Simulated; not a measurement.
# Ba2CeSnO6 (Fm-3m): G0W0 levels on several kinds of atomic data

Wanted: the error that frozen cores and pseudisation leave in GW for Ba2CeSnO6 (Fm-3m).

Calculated with an electronic-structure code; G0W0 on PBE, plane waves, several kinds of atomic data.

This is a report of a sequence of runs, with most program output left out.

In doubt: one-shot GW on d or f shells is unsure, so the values of those runs are not to be relied on.

### Step 1. The structure

Symmetry: Fm-3m, No. 225, cubic system. Conventional cell: a = 8.659 Å, b = 8.659 Å, c = 8.659 Å, α = 90.00°, β = 90.00°, γ = 90.00°. Nearest to Ba lie 12 O at 3.06 Å. Nearest to Ce lie 6 O at 2.23 Å. Sn has 6 O at 2.10 Å nearest. O has 1 Sn at 2.10 Å and 1 Ce at 2.23 Å and 4 Ba at 3.06 Å nearest. Farther neighbours and most contacts between anions are not listed.

Structure file:

```cif
data_structure
_symmetry_space_group_name_H-M 'P 1'
_symmetry_Int_Tables_number 1
_cell_length_a 6.1228
_cell_length_b 6.1228
_cell_length_c 6.1228
_cell_angle_alpha 60.000
_cell_angle_beta 60.000
_cell_angle_gamma 60.000
_cell_volume 162.31
loop_
_atom_site_label
_atom_site_type_symbol
_atom_site_fract_x
_atom_site_fract_y
_atom_site_fract_z
_atom_site_occupancy
Ba1 Ba 0.25000 0.25000 0.25000 1
Ba2 Ba 0.75000 0.75000 0.75000 1
Ce3 Ce 0.00000 0.00000 0.00000 1
Sn4 Sn 0.50000 0.50000 0.50000 1
O5 O 0.74213 0.25787 0.25787 1
O6 O 0.25787 0.74213 0.74213 1
O7 O 0.25787 0.74213 0.25787 1
O8 O 0.74213 0.25787 0.74213 1
O9 O 0.25787 0.25787 0.74213 1
O10 O 0.74213 0.74213 0.25787 1
```

The cell and positions are those that the Materials Project relaxed with its own functionals (PBE, PBE+U or r2SCAN), kept fixed. Spin-orbit coupling is left out unless a step names it.

### Step 2. PAW set soft_1 data

Now the one-shot GW correction: screening in the RPA, then the self-energy of the levels asked for. This step takes PAW set soft_1 files.

This step: G0W0 on PBE, plane waves, PAW; PAW set soft_1.

The input, input.yaml:

```yaml
crystal:
  lattice:
    - [0.0, 4.32948904, 4.32948904]
    - [4.32948904, 0.0, 4.32948904]
    - [4.32948904, 4.32948904, 0.0]
  atoms:
    - { symbol: Ba, position: [0.25, 0.25, 0.25] }
    - { symbol: Ba, position: [0.75, 0.75, 0.75] }
    - { symbol: Ce, position: [0.0, 0.0, 0.0] }
    - { symbol: Sn, position: [0.5, 0.5, 0.5] }
    - { symbol: O, position: [0.74212518, 0.25787482, 0.25787482] }
    - { symbol: O, position: [0.25787482, 0.74212518, 0.74212518] }
    - { symbol: O, position: [0.25787482, 0.74212518, 0.25787482] }
    - { symbol: O, position: [0.74212518, 0.25787482, 0.74212518] }
    - { symbol: O, position: [0.25787482, 0.25787482, 0.74212518] }
    - { symbol: O, position: [0.74212518, 0.74212518, 0.25787482] }
kpoints:
  mp_grid: { grid: [2, 2, 2] }
hamiltonian:
  xc: pbe
  pseudopotentials: { kind: paw, paw: { folder: soft_1 } }
scf:
  occupations: { method: fixed }
gw:
  n_empty_bands: 677
  ecut_chi: 150.0
  qp_bands: [v6, c3]
  qp_kpoints: [[0, 0, 0]]
  screening: { model: contour_deformation }
```

Launch:

```
dft run input.yaml --threads 2 --pin off --max-ram 92160MiB --backend cuda --events-out ev --progress --plain --runs-dir out --devices 1 --max-vram 13GiB
```

It took 13 s on 1 × NVIDIA H100 80GB HBM3 (shared by 6 runs) with 2 threads of AMD EPYC 7R13 (Zen 3), shared host; peak memory 1.5 GiB.

This step gave:

```yaml
bands_summed: 718
rpa_eps_infinity_on_this_mesh_eigenvalues: 4.904, 4.904, 4.904
plane_waves_in_the_screening_matrix: 645
q_points_in_the_mesh: 8
least_direct_g0w0_gap_on_the_computed_points: 4.779 eV
```

### Step 3. Hard PAW data

This step: G0W0 on PBE, plane waves, PAW.

input.yaml, as its differences from that of step 2:

```diff
@@ -20,3 +20,3 @@
   xc: pbe
-  pseudopotentials: { kind: paw, paw: { folder: soft_1 } }
+  pseudopotentials: { kind: paw, source: dft }
 scf:
```

Run time: 18 s. Hardware: 1 × NVIDIA H100 80GB HBM3 (shared by 6 runs) with 2 threads; peak memory 2.1 GiB; 21 s of CPU time.

Numbers from this step:

| Item | Value |
| --- | --- |
| bands summed | 722 |
| RPA ε∞ on this mesh (eigenvalues) | 4.901, 4.901, 4.901 |
| plane waves in the screening matrix | 645 |
| q-points in the mesh | 8 |
| least direct G0W0 gap on the computed points | 4.838 eV |

### Step 4. All-electron data

This step: G0W0 on PBE, plane waves, all-electron datasets made for the crystal.

input.yaml, as its differences from that of step 3:

```diff
@@ -20,3 +20,3 @@
   xc: pbe
-  pseudopotentials: { kind: paw, source: dft }
+  pseudopotentials: { kind: all_electron }
 scf:
```

It took 57 s on 1 × NVIDIA H100 80GB HBM3 (shared by 6 runs) with 2 threads; peak memory 7.3 GiB; 78 s of CPU time.

Numbers from this step:

- bands summed: 811
- RPA ε∞ on this mesh (eigenvalues): 4.890, 4.890, 4.890
- plane waves in the screening matrix: 645
- least direct G0W0 gap on the computed points: 4.930 eV

### Step 5. The levels at Γ

PBE levels at Γ, in eV from the top filled level at Γ, which need not be the valence top:

```csv
band,PAW set soft_1,hard PAW,all-electron
v6,-0.738,-0.740,-0.738
v5,-0.738,-0.740,-0.738
v4,-0.738,-0.740,-0.738
v3,0.000,0.000,0.000
v2,0.000,0.000,0.000
v1,0.000,0.000,0.000
c1,2.237,2.243,2.284
c2,2.540,2.545,2.587
c3,2.540,2.545,2.587
```

G0W0 levels at Γ, in eV from the top filled level at Γ, which need not be the valence top:

```csv
band,PAW set soft_1,hard PAW,all-electron
v6,-0.558,-0.558,-0.565
v5,-0.558,-0.558,-0.565
v4,-0.558,-0.558,-0.565
v3,0.000,0.000,0.000
v2,0.000,0.000,0.000
v1,0.000,0.000,0.000
c1,4.779,4.838,4.930
c2,5.040,5.097,5.194
c3,5.040,5.097,5.194
```

Times are wall times on 1 × NVIDIA H100 80GB HBM3 (shared by 6 runs) with 2 threads of AMD EPYC 7R13 (Zen 3), shared host, good to a factor of about two.

```csv
data,cutoff (eV),plane waves,electrons,time,host memory (GiB)
PAW set soft_1,420,3143,82.0,13 s,1.5
hard PAW,930,10417,90.0,18 s,2.1
all-electron,2970,59679,268.0,57 s,7.3
```

### Step 6. Results

```yaml
paw_set_soft_1: direct gap at Γ 4.78 eV (start 2.24 eV)
hard_paw: direct gap at Γ 4.84 eV (start 2.24 eV)
all_electron: direct gap at Γ 4.93 eV (start 2.28 eV)
settings: 2×2×2 mesh, 677 empty bands, screening to 150 eV
```

Against the all-electron run, the direct G0W0 gap at Γ differs by −0.15 eV (PAW set soft_1) and −0.09 eV (hard PAW), and the starting gap by −0.05 and −0.04 eV. The largest difference in any level is −0.15 eV, for c2 on PAW set soft_1 data. All runs share mesh, empty bands and screening cutoff, which are modest; harder data converge more slowly in bands, so part of the differences is basis error. Empty 4f levels lie among the conduction bands. Their place in the start is unsure; it enters the screening, and the edge itself where they lie low. The runs have no spin polarisation. For a closed low-spin shell that is the natural state; where a d or f shell is open it is a constraint, and the gap is then not the crystal's own. The compound holds f electrons or empty f levels, where one-shot G0W0 is unsure. The many-body steps are scalar-relativistic: spin-orbit coupling is not in them.

[Paths, hosts, dates, memory and timing lines, banners, echoed tables and standing remarks are left out of the program output.]

[Logs are printed without paths, hosts, clocks, repeated set-up lines and the standing remarks that a program may print on its own settings, such as how far it seeks lower states.]

[Runs of the session that timed out or met a known fault of the program may be left out.]

[Cells called generated may have been cut or substituted from an entry of the Crystallography Open Database or the Materials Project.]

[Hosts, paths, dates, database ids (printed as entryN), source tags and the programs' standing remarks are cut or masked in the printed files.]
